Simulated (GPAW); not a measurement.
Consider Li2TiO3 (Immm).

```xyz
6
Lattice="-1.4737 1.9936 4.5367 1.4737 -1.9936 4.5367 1.4737 1.9936 -4.5367" Properties=species:S:1:pos:R:3 pbc="T T T"
Ti    0.0000    0.0000    0.0000
O     0.0000    1.9936    3.1969
O     1.4737    0.0000    1.3397
O     0.0000    1.9936    0.0000
Li    0.0000    0.0000    2.9942
Li    0.0000    0.0000    6.0792
```

Absorber: atom 2, with 2 Ti at 1.99 Å, 2 Li at 2.00 Å and 2 Li at 2.22 Å (distorted octahedral, site symmetry mm2). Method: GPAW, LDA + U (Ti 3 eV), full core hole (charged cell), 12-atom cell with 5.0 Å between holes, 5×5×5 k points, dipole transitions, Gaussian full width 0.9 eV up to 4 eV, rising linearly to 3.5 eV at 25 eV.

Q: What does the O K edge look like?

Main maxima up to 24 eV above the zero (height): 0.9 eV (1.32), 3.0 eV (1.74), 9.7 eV (1.86) and 12.9 eV (1.28). A K edge sees empty p states; the first features are O p mixed into the empty d states of the Ti neighbours, and the broad ones above probably into the cations' higher empty bands. Ti is d⁰ and octahedral here, so the pair, 2.1 eV apart, is its t₂g and e_g bands. The total-energy difference plus the lowest empty eigenvalue puts the zero at 534.16 eV. One term is added: -8.83 eV, since the hole is spin-paired here and a spin-polarised one costs that much less in the free atom (computed apart). The photon energy is then 525.33 eV. The functional and the charged cell's background leave an error in such absolute values: in the free atom LDA prices this hole 4.1 eV below PBE (computed apart), and PBE is itself good to a few eV.

The O K spectrum (energy from the lowest empty level; intensity scaled to a mean of 1 over the first 20 eV; polarised curves are means over the symmetry-equivalent atoms):

```csv
E (eV),isotropic,ε ∥ x,ε ∥ y,ε ∥ z
-2.0,0.00,0.00,0.00,0.00
-1.0,0.00,0.00,0.00,0.00
0.0,0.35,0.17,0.36,0.52
1.0,1.30,1.06,1.81,1.04
2.0,0.47,0.61,0.33,0.47
3.0,1.74,3.11,0.09,2.01
4.0,0.30,0.56,0.06,0.27
5.0,0.21,0.25,0.05,0.33
6.0,0.85,0.66,0.31,1.57
7.0,1.44,1.68,0.94,1.69
8.0,1.65,1.88,1.66,1.43
9.0,1.78,1.89,2.24,1.20
10.0,1.82,1.45,2.25,1.77
11.0,1.34,0.75,1.80,1.46
12.0,1.22,0.77,2.03,0.84
13.0,1.28,1.18,1.84,0.83
14.0,1.18,1.29,1.13,1.11
15.0,0.94,1.00,0.73,1.08
16.0,0.68,0.57,0.70,0.78
17.0,0.56,0.46,0.61,0.61
18.0,0.48,0.51,0.43,0.49
19.0,0.38,0.47,0.29,0.39
20.0,0.32,0.39,0.21,0.35
21.0,0.30,0.33,0.20,0.37
22.0,0.32,0.33,0.22,0.41
23.0,0.37,0.36,0.28,0.46
24.0,0.43,0.42,0.37,0.51
25.0,0.51,0.49,0.47,0.56
26.0,0.60,0.59,0.59,0.61
27.0,0.72,0.72,0.78,0.67
28.0,0.88,0.86,1.04,0.75
29.0,1.05,1.00,1.28,0.88
30.0,1.21,1.17,1.39,1.05
31.0,1.33,1.39,1.36,1.23
32.0,1.39,1.63,1.21,1.34
```

The crystal has 2 inequivalent O sites and not all are shown here, while a measurement adds them all. The holes are only 5.0 Å apart, so the shape is probably not converged with cell size; no larger cell was run here. The mesh is coarse (0.30 Å⁻¹ between points), so small maxima may be mesh ripples. The structure is a computed Materials Project entry and may be a hypothetical form.

What the underlying runs cost (GPAW, LDA+U, Li2TiO3, cutoff 500 eV), all on 2 MPI ranks of Arm Neoverse V1, shared host:

| run | atoms | k-mesh | spectrum's k-mesh | empty bands | core hole | wall time |
| --- | --- | --- | --- | --- | --- | --- |
| SCF | 6 | 10×10×10 | – | – | – | 2.4 min |
| core-level spectrum | 12 | 4×4×4 | 5×5×5 | 77 | FCH | 5.3 min |

[Banner, clock and machine lines of the logs are left out without a mark of their own.]

[Logs are printed without paths, hosts, clocks, repeated set-up lines and the standing remarks that a program may print on its own settings, such as how far it seeks lower states.]

[Hosts, paths, dates, database ids (printed as entryN), source tags and the programs' standing remarks are cut or masked in the printed files.]

[Lists of maxima count a maximum above −3 eV only where it reaches 4 % of the highest in the window and stands out from its surroundings by 2 % of it (1.5 % where it reaches 55 %); shoulders and weaker maxima are passed over, and of the rest the first, up to two pre-edge ones and the few strongest are named.]
